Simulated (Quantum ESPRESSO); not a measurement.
## Strain and the band edges of Rb2Te

Aim: how do the band edges of Rb2Te move and split under small strains? The cell was relaxed beforehand at this level; its volume lies 10.2 % under that of the starting entry.

Method: DFT LDA, scalar-relativistic, plane waves, GBRV ultrasoft pseudopotentials, in Quantum ESPRESSO 7.5.

**1. Set-up**

It takes space group Fm-3m (No. 225, cubic). The conventional cell has a = 8.261 Å, b = 8.261 Å, c = 8.261 Å, α = 90.00°, β = 90.00°, γ = 90.00°. Nearest to Rb lie 4 Te at 3.58 Å. Nearest to Te lie 8 Rb at 3.58 Å. Farther neighbours and most contacts between anions are not listed.

**2. Ground state**

The self-consistent density of the unstrained cell, on which its band runs build.

scf.in

```
 &control
    calculation='scf',
    prefix='x',
    outdir='./tmp',
    pseudo_dir='./pseudo',
    tprnfor=.true.,
    tstress=.true.,
 /
 &system
    ibrav=0,
    nat=3,
    ntyp=2,
    ecutwfc=40.0,
    ecutrho=240.0,
    occupations='fixed',
    nbnd=14,
 /
 &electrons
    conv_thr=1.0d-12,
    mixing_beta=0.7,
    electron_maxstep=100,
 /
ATOMIC_SPECIES
 Rb     85.4678  Rb.upf
 Te    127.6000  Te.upf
CELL_PARAMETERS angstrom
     0.000000000    4.130512711    4.130512711
     4.130512711    0.000000000    4.130512711
     4.130512711    4.130512711    0.000000000
ATOMIC_POSITIONS crystal
 Rb     0.250000000   0.250000000   0.250000000
 Rb     0.750000000   0.750000000   0.750000000
 Te     0.000000000   0.000000000   0.000000000
K_POINTS automatic
 6 6 6 0 0 0
```

Started as:

```console
> OMP_NUM_THREADS=1 mpirun -n 4 pw.x -nk 4 -in scf.in > scf.out
```

Output:

```text
Program PWSCF v.7.5

     This program is part of the open-source Quantum ESPRESSO suite
     for quantum simulation of materials; please cite
         "P. Giannozzi et al., J. Phys.:Condens. Matter 21 395502 (2009);
         "P. Giannozzi et al., J. Phys.:Condens. Matter 29 465901 (2017);
         "P. Giannozzi et al., J. Chem. Phys. 152 154105 (2020);
     in publications or presentations arising from this work. More details at

     Message from routine setup:
[...]
Total force =     0.000000     Total SCF correction =     0.000000

     Computing stress (Cartesian axis) and pressure

     negative rho (up, down):  1.261E-01 0.000E+00
          total   stress  (Ry/bohr**3)                   (kbar)     P=       -0.00
[...]
0.00000000  -0.00000003   0.00000000            0.00       -0.00        0.00
   0.00000000   0.00000000  -0.00000003            0.00        0.00       -0.00

     Writing all to output data dir ./tmp/x.save/ :
     XML data file, charge density, pseudopotentials, collected wavefunctions

   JOB DONE.
[key lines of the parts left out:]
!    total energy              =    -133.29194448 Ry
convergence has been achieved in  12 iterations
```

Elapsed: 7.6 s, on 4 MPI ranks of Arm Neoverse V2, shared host; peak memory 0.15 GiB.

Numbers from this step:

```yaml
free_energy: -1813.5293 eV
energy_per_atom: -604.5098 eV
volume_per_atom: 46.98 Å³
pressure: 0 GPa
gap_on_the_ground_state_mesh: 1.808 eV
```

At this level the gap is 1.81 eV on the k-mesh of the self-consistent run, which can miss the band edges.

**3. Curvature at the band edges**

Central differences along 13 directions give the curvature at each extremum. Two step lengths are used, which the caption names.

bands.in

```
 &control
  verbosity = 'high'
    calculation='bands',
    prefix='x',
    outdir='./tmp',
    pseudo_dir='./pseudo',
 /
 &system
  nbnd = 21
    ibrav=0,
    nat=3,
    ntyp=2,
    ecutwfc=40.0,
    ecutrho=240.0,
    occupations='fixed',
 /
 &electrons
  diago_full_acc = .true.
  diago_thr_init = 1.0d-9
    conv_thr=1.0d-12,
    mixing_beta=0.7,
    electron_maxstep=100,
 /
ATOMIC_SPECIES
 Rb     85.4678  Rb.upf
 Te    127.6000  Te.upf
CELL_PARAMETERS angstrom
     0.000000000    4.130512711    4.130512711
     4.130512711    0.000000000    4.130512711
     4.130512711    4.130512711    0.000000000
ATOMIC_POSITIONS crystal
 Rb     0.250000000   0.250000000   0.250000000
 Rb     0.750000000   0.750000000   0.750000000
 Te     0.000000000   0.000000000   0.000000000
K_POINTS crystal
 159
   0.000000000  0.000000000  0.000000000 1
   0.000000000  0.005259132  0.005259132 1
   0.005259132  0.000000000  0.005259132 1
   0.005259132  0.005259132  0.000000000 1
   0.003718768  0.003718768  0.007437536 1
  -0.003718768  0.003718768  0.000000000 1
   0.003718768  0.007437536  0.003718768 1
  -0.003718768  0.000000000  0.003718768 1
      [... 151 more points cut here ...]
```

Started as:

```console
> OMP_NUM_THREADS=1 mpirun -n 4 pw.x -nk 4 -in bands.in > bands.out
```

Output:

```text
[banner, memory and clock lines left out]
Program PWSCF v.7.5

     Atomic positions and unit cell read from directory:
     ./tmp/x.save/

     Message from routine setup:
     using ibrav=0 with symmetry is DISCOURAGED, use correct ibrav instead

     G-vector sticks info

     bravais-lattice index     =            0
     lattice parameter (alat)  =      11.0387  a.u.
     unit-cell volume          =     951.1269 (a.u.)^3
     number of atoms/cell      =            3
     number of atomic types    =            2
     number of electrons       =        24.00
[...]
9.1488   9.1488   9.5582   9.5600   9.5600

          k =-0.0000 0.0074 0.0000 (  4015 PWs)   bands (ev):

[...]
9.1488   9.1488   9.5582   9.5600   9.5600

          k = 0.0000-0.0000 0.0074 (  4015 PWs)   bands (ev):

[...]
9.1488   9.1488   9.5582   9.5600   9.5600

     [... levels at further points cut ...]
          k =-0.6642-0.0429-0.0429 (  4071 PWs)   bands (ev):

   -23.5728 -23.5535  -8.1395  -7.9043  -7.9031  -7.5461  -7.5451  -7.5118
    -5.7280   1.7178   2.6213   2.6368   5.4578   6.5488   7.9001   8.3474
     8.8422   8.9421   9.4005   9.4234   9.5932

     XML data file, pseudopotentials, collected wavefunctions
```

Wall time 37 s (4 MPI ranks); peak memory 0.1 GiB.

This step gave:

| Property | Result |
| --- | --- |
| gap | 1.808 eV |
| least direct gap at the extrema | 2.128 eV |

Principal masses from central differences at 0.008 and 0.03 1/Å; none where several bands meet, where no mass tensor could be fitted or where the gap at the point is too small for a parabola; 0.04 and 0.08 1/Å away from Γ, extrapolated to zero step, since the plane-wave count jumps with k. Band extrema:

| band | point | k1 | k2 | k3 | valleys in the zone | degeneracy | E - E_VBM (eV) | direct gap there (eV) | m1 (m_e) | m2 (m_e) | m3 (m_e) | DOS mass of one valley (m_e) | conductivity mass (m_e) | non-parabolicity (1/eV) |
| --- | --- | --- | --- | --- | --- | --- | --- | --- | --- | --- | --- | --- | --- | --- |
| conduction | Γ | 0 | 0 | 0 | 1 | 1 | 1.808 | 2.128 | 0.277 | 0.277 | 0.277 | 0.277 | 0.277 | - |
| conduction | X | 0 | -0.5 | -0.5 | 3 | 1 | 2.792 | 2.792 | 0.621 | 1.54 | 1.54 | 1.14 | 1.03 | - |
| valence | X | 0 | -0.5 | -0.5 | 3 | 2 | 0 | 2.792 | - | - | - | - | - | - |

The refined gap is 1.808 eV, within a few meV of the value on the ground-state mesh. Spin–orbit coupling is left out, and with these heavy atoms it can move the edges and change the masses.

**4. Ground state of the strained cell: uniform, +1 %**

Uniform scaling of the cell gives the volume potentials and the stiffness against it.

The cell differs from the one that the last finished run ended in (a 5.841 → 5.900 Å, b 5.841 → 5.900 Å, c 5.841 → 5.900 Å).

scf.in, as its differences from that of step 2:

```diff
@@ -18,3 +18,3 @@
  &electrons
-    conv_thr=1.0d-12,
+    conv_thr=1.0d-10,
     mixing_beta=0.7,
@@ -26,5 +26,5 @@
 CELL_PARAMETERS angstrom
-     0.000000000    4.130512711    4.130512711
-     4.130512711    0.000000000    4.130512711
-     4.130512711    4.130512711    0.000000000
+     0.000000000    4.171817838    4.171817838
+     4.171817838    0.000000000    4.171817838
+     4.171817838    4.171817838    0.000000000
 ATOMIC_POSITIONS crystal
@@ -34,2 +34,2 @@
 K_POINTS automatic
- 6 6 6 0 0 0
+ 4 4 4 0 0 0
```

Started as:

```console
> OMP_NUM_THREADS=1 mpirun -n 4 pw.x -nk 4 -in scf.in > scf.out
```

Output:

```text
[banner, memory and clock lines left out]
Program PWSCF v.7.5

     Message from routine setup:
     using ibrav=0 with symmetry is DISCOURAGED, use correct ibrav instead

     G-vector sticks info

     bravais-lattice index     =            0
     lattice parameter (alat)  =      11.1491  a.u.
     unit-cell volume          =     979.9470 (a.u.)^3
     number of atoms/cell      =            3
     number of atomic types    =            2
     number of electrons       =        24.00
[...]
atom    3 type  2   force =     0.00000000    0.00000000   -0.00000000

     Total force =     0.000000     Total SCF correction =     0.000000

     Computing stress (Cartesian axis) and pressure

     negative rho (up, down):  1.250E-01 0.000E+00
          total   stress  (Ry/bohr**3)                   (kbar)     P=       -4.23
[...]
0.00000000  -0.00002876   0.00000000            0.00       -4.23        0.00
   0.00000000   0.00000000  -0.00002876            0.00        0.00       -4.23

     XML data file, charge density, pseudopotentials, collected wavefunctions
[key lines of the parts left out:]
!    total energy              =    -133.29149621 Ry
convergence has been achieved in   9 iterations
```

Wall time 4.7 s (4 MPI ranks); peak memory 0.16 GiB; 19 s of CPU time.

The run ends at a pressure of -0.42 GPa.

**5. Strained cell: uniform, +1 %**

The levels at the band extrema in this cell.

bands.in

```
 &control
  verbosity = 'high'
    calculation='bands',
    prefix='x',
    outdir='./tmp',
    pseudo_dir='./pseudo',
 /
 &system
  nbnd = 19
    ibrav=0,
    nat=3,
    ntyp=2,
    ecutwfc=40.0,
    ecutrho=240.0,
    occupations='fixed',
 /
 &electrons
  diago_full_acc = .true.
  diago_thr_init = 1.0d-9
    conv_thr=1.0d-10,
    mixing_beta=0.7,
    electron_maxstep=100,
 /
ATOMIC_SPECIES
 Rb     85.4678  Rb.upf
 Te    127.6000  Te.upf
CELL_PARAMETERS angstrom
     0.000000000    4.171817838    4.171817838
     4.171817838    0.000000000    4.171817838
     4.171817838    4.171817838    0.000000000
ATOMIC_POSITIONS crystal
 Rb     0.250000000   0.250000000   0.250000000
 Rb     0.750000000   0.750000000   0.750000000
 Te     0.000000000   0.000000000   0.000000000
K_POINTS crystal
 4
   0.000000000  0.000000000  0.000000000 1
   0.000000000  0.500000000  0.500000000 1
   0.500000000  0.000000000  0.500000000 1
   0.500000000  0.500000000  0.000000000 1
```

Started as:

```console
> OMP_NUM_THREADS=1 mpirun -n 4 pw.x -nk 4 -in bands.in > bands.out
```

Output:

```text
[banner, memory and clock lines left out]
Program PWSCF v.7.5

     Atomic positions and unit cell read from directory:
     ./tmp/x.save/

     Message from routine setup:
     using ibrav=0 with symmetry is DISCOURAGED, use correct ibrav instead

     G-vector sticks info

     bravais-lattice index     =            0
     lattice parameter (alat)  =      11.1491  a.u.
     unit-cell volume          =     979.9470 (a.u.)^3
     number of atoms/cell      =            3
     number of atomic types    =            2
     number of electrons       =        24.00
[...]
8.8653   8.8653   9.2317

          k = 0.7071 0.0000 0.0000 (  4184 PWs)   bands (ev):

   -23.8120 -23.7947  -8.3297  -8.1211  -8.1211  -7.7886  -7.7886  -7.7578
[...]
8.6754   8.6754   9.0939

          k = 0.0000 0.7071 0.0000 (  4184 PWs)   bands (ev):

[...]
8.6754   8.6754   9.0939

          k = 0.0000 0.0000 0.7071 (  4184 PWs)   bands (ev):

   -23.8120 -23.7947  -8.3297  -8.1211  -8.1211  -7.7886  -7.7886  -7.7578
    -5.9370   1.5419   2.4410   2.4410   5.2490   6.2765   7.6979   8.1915
     8.6754   8.6754   9.0939

     XML data file, pseudopotentials, collected wavefunctions
```

The job ended after 2.1 s (4 MPI ranks; peak memory 0.16 GiB).

From the highest filled level of the list; bands 1 to 12 are filled. Levels at the listed points:

```
 k1   k2   k3  band 10 (eV)  band 11 (eV)  band 12 (eV)  band 13 (eV)  band 14 (eV)  band 15 (eV)
  0    0    0       -0.2844       -0.2844       -0.2844         1.763         4.209         4.209
  0  0.5  0.5       -0.8991             0             0         2.808         3.836         5.257
0.5    0  0.5       -0.8991             0             0         2.808         3.836         5.257
0.5  0.5    0       -0.8991             0             0         2.808         3.836         5.257
```

**6. Ground state of the strained cell: uniform, -1 %**

The same strain reversed: the difference of the two runs gives the linear term.

The cell differs from the one that the last finished run ended in (a 5.900 → 5.783 Å, b 5.900 → 5.783 Å, c 5.900 → 5.783 Å).

scf.in, as its differences from that of step 4:

```diff
@@ -26,5 +26,5 @@
 CELL_PARAMETERS angstrom
-     0.000000000    4.171817838    4.171817838
-     4.171817838    0.000000000    4.171817838
-     4.171817838    4.171817838    0.000000000
+     0.000000000    4.089207584    4.089207584
+     4.089207584    0.000000000    4.089207584
+     4.089207584    4.089207584    0.000000000
 ATOMIC_POSITIONS crystal
```

Started as:

```console
> OMP_NUM_THREADS=1 mpirun -n 4 pw.x -nk 4 -in scf.in > scf.out
```

Output:

```text
[banner, memory and clock lines left out]
Program PWSCF v.7.5

     Message from routine setup:
     using ibrav=0 with symmetry is DISCOURAGED, use correct ibrav instead

     G-vector sticks info

     bravais-lattice index     =            0
     lattice parameter (alat)  =      10.9283  a.u.
     unit-cell volume          =     922.8775 (a.u.)^3
     number of atoms/cell      =            3
     number of atomic types    =            2
     number of electrons       =        24.00
[...]
atom    3 type  2   force =    -0.00000000    0.00000000   -0.00000000

     Total force =     0.000000     Total SCF correction =     0.000000

     Computing stress (Cartesian axis) and pressure

     negative rho (up, down):  1.286E-01 0.000E+00
          total   stress  (Ry/bohr**3)                   (kbar)     P=        4.89
[...]
-0.00000000   0.00003324  -0.00000000           -0.00        4.89       -0.00
  -0.00000000  -0.00000000   0.00003324           -0.00       -0.00        4.89

     XML data file, charge density, pseudopotentials, collected wavefunctions
[key lines of the parts left out:]
!    total energy              =    -133.29142013 Ry
convergence has been achieved in  10 iterations
```

Run time: 4.7 s. Hardware: 4 MPI ranks; peak memory 0.16 GiB.

The run ends at a pressure of 0.49 GPa.

**7. Strained cell: uniform, -1 %**

bands.in, as its differences from that of step 5:

```diff
@@ -27,5 +27,5 @@
 CELL_PARAMETERS angstrom
-     0.000000000    4.171817838    4.171817838
-     4.171817838    0.000000000    4.171817838
-     4.171817838    4.171817838    0.000000000
+     0.000000000    4.089207584    4.089207584
+     4.089207584    0.000000000    4.089207584
+     4.089207584    4.089207584    0.000000000
 ATOMIC_POSITIONS crystal
```

Started as:

```console
> OMP_NUM_THREADS=1 mpirun -n 4 pw.x -nk 4 -in bands.in > bands.out
```

Output:

```text
[banner, memory and clock lines left out]
Program PWSCF v.7.5

     Atomic positions and unit cell read from directory:
     ./tmp/x.save/

     Message from routine setup:
     using ibrav=0 with symmetry is DISCOURAGED, use correct ibrav instead

     G-vector sticks info

     bravais-lattice index     =            0
     lattice parameter (alat)  =      10.9283  a.u.
     unit-cell volume          =     922.8775 (a.u.)^3
     number of atoms/cell      =            3
     number of atomic types    =            2
     number of electrons       =        24.00
[...]
9.4453   9.4453   9.9026

          k = 0.7071 0.0000 0.0000 (  3984 PWs)   bands (ev):

   -23.3267 -23.3045  -7.9587  -7.6870  -7.6870  -7.2873  -7.2873  -7.2500
[...]
9.2127   9.2127   9.6333

          k = 0.0000 0.7071 0.0000 (  3984 PWs)   bands (ev):

[...]
9.2127   9.2127   9.6333

          k = 0.0000 0.0000 0.7071 (  3984 PWs)   bands (ev):

   -23.3267 -23.3045  -7.9587  -7.6870  -7.6870  -7.2873  -7.2873  -7.2500
    -5.5007   1.8681   2.8549   2.8549   5.6272   6.7464   8.1266   8.8723
     9.2127   9.2127   9.6333

     XML data file, pseudopotentials, collected wavefunctions
```

Wall time 2 s (4 MPI ranks); peak memory 0.16 GiB; 7.5 s of CPU time.

From the highest filled level of the list; bands 1 to 12 are filled. Levels at the listed points:

```
 k1   k2   k3  band 10 (eV)  band 11 (eV)  band 12 (eV)  band 13 (eV)  band 14 (eV)  band 15 (eV)
  0    0    0         -0.36         -0.36         -0.36         1.852         4.171         4.171
  0  0.5  0.5       -0.9868             0             0         2.772         3.892         5.272
0.5    0  0.5       -0.9868             0             0         2.772         3.892         5.272
0.5  0.5    0       -0.9868             0             0         2.772         3.892         5.272
```

**8. Ground state of the strained cell: along z, +1 %**

A stretch along z lowers the symmetry: it can split degenerate edges and shift valleys on the z axis against those on x and y.

The cell differs from the one that the last finished run ended in (a 5.783 → 5.871 Å, b 5.783 → 5.871 Å, c 5.783 → 5.841 Å, γ 60.0 → 59.7°).

scf.in, as its differences from that of step 6:

```diff
@@ -26,5 +26,5 @@
 CELL_PARAMETERS angstrom
-     0.000000000    4.089207584    4.089207584
-     4.089207584    0.000000000    4.089207584
-     4.089207584    4.089207584    0.000000000
+     0.000000000    4.130512711    4.171817838
+     4.130512711    0.000000000    4.171817838
+     4.130512711    4.130512711    0.000000000
 ATOMIC_POSITIONS crystal
```

Started as:

```console
> OMP_NUM_THREADS=1 mpirun -n 4 pw.x -nk 4 -in scf.in > scf.out
```

Output:

```text
[banner, memory and clock lines left out]
Program PWSCF v.7.5

     Message from routine setup:
     using ibrav=0 with symmetry is DISCOURAGED, use correct ibrav instead

     G-vector sticks info

     bravais-lattice index     =            0
     lattice parameter (alat)  =      11.0940  a.u.
     unit-cell volume          =     960.6382 (a.u.)^3
     number of atoms/cell      =            3
     number of atomic types    =            2
     number of electrons       =        24.00
[...]
atom    3 type  2   force =     0.00000000    0.00000000   -0.00000000

     Total force =     0.000000     Total SCF correction =     0.000000

     Computing stress (Cartesian axis) and pressure

     negative rho (up, down):  1.257E-01 0.000E+00
          total   stress  (Ry/bohr**3)                   (kbar)     P=       -1.49
[...]
-0.00000000  -0.00000725   0.00000000           -0.00       -1.07        0.00
   0.00000000   0.00000000  -0.00001581            0.00        0.00       -2.33

     XML data file, charge density, pseudopotentials, collected wavefunctions
[key lines of the parts left out:]
!    total energy              =    -133.29183463 Ry
convergence has been achieved in   9 iterations
```

Wall time 6.4 s (4 MPI ranks); peak memory 0.16 GiB; 25 s of CPU time.

The run ends at a pressure of -0.15 GPa.

**9. Strained cell: along z, +1 %**

bands.in, as its differences from that of step 7:

```diff
@@ -27,5 +27,5 @@
 CELL_PARAMETERS angstrom
-     0.000000000    4.089207584    4.089207584
-     4.089207584    0.000000000    4.089207584
-     4.089207584    4.089207584    0.000000000
+     0.000000000    4.130512711    4.171817838
+     4.130512711    0.000000000    4.171817838
+     4.130512711    4.130512711    0.000000000
 ATOMIC_POSITIONS crystal
```

Started as:

```console
> OMP_NUM_THREADS=1 mpirun -n 4 pw.x -nk 4 -in bands.in > bands.out
```

Output:

```text
[banner, memory and clock lines left out]
Program PWSCF v.7.5

     Atomic positions and unit cell read from directory:
     ./tmp/x.save/

     Message from routine setup:
     using ibrav=0 with symmetry is DISCOURAGED, use correct ibrav instead

     G-vector sticks info

     bravais-lattice index     =            0
     lattice parameter (alat)  =      11.0940  a.u.
     unit-cell volume          =     960.6382 (a.u.)^3
     number of atoms/cell      =            3
     number of atomic types    =            2
     number of electrons       =        24.00
[...]
9.0915   9.0915   9.4302

          k = 0.7107 0.0000 0.0000 (  4112 PWs)   bands (ev):

   -23.6529 -23.6355  -8.2115  -7.9882  -7.9653  -7.6291  -7.6216  -7.5910
[...]
8.7936   8.8699   9.3053

          k = 0.0000 0.7107 0.0000 (  4112 PWs)   bands (ev):

[...]
8.7936   8.8699   9.3053

          k = 0.0000 0.0000 0.7036 (  4112 PWs)   bands (ev):

   -23.6551 -23.6334  -8.1984  -7.9832  -7.9832  -7.6247  -7.6247  -7.5949
    -5.7921   1.6371   2.5821   2.5821   5.3591   6.4504   7.8221   8.3605
     8.8901   8.8901   9.2378

     XML data file, pseudopotentials, collected wavefunctions
```

It took 2.1 s on 4 MPI ranks; peak memory 0.16 GiB.

From the highest filled level of the list; bands 1 to 12 are filled. Levels at the listed points:

```
 k1   k2   k3  band 10 (eV)  band 11 (eV)  band 12 (eV)  band 13 (eV)  band 14 (eV)  band 15 (eV)
  0    0    0       -0.3221       -0.3123       -0.3123         1.785         4.173         4.208
  0  0.5  0.5       -0.9297       -0.0152        -0.008         2.796         3.837         5.262
0.5    0  0.5       -0.9297       -0.0152        -0.008         2.796         3.837         5.262
0.5  0.5    0        -0.945             0             0         2.777         3.868          5.24
```

[end of part 1 of 2]

[Launcher and loader lines and one remark on files are left out of these logs.]

[Logs are printed without paths, hosts, clocks, repeated set-up lines and the standing remarks that a program may print on its own settings, such as how far it seeks lower states.]

[Hosts, paths, dates, database ids (printed as entryN), source tags and the programs' standing remarks are cut or masked in the printed files.]
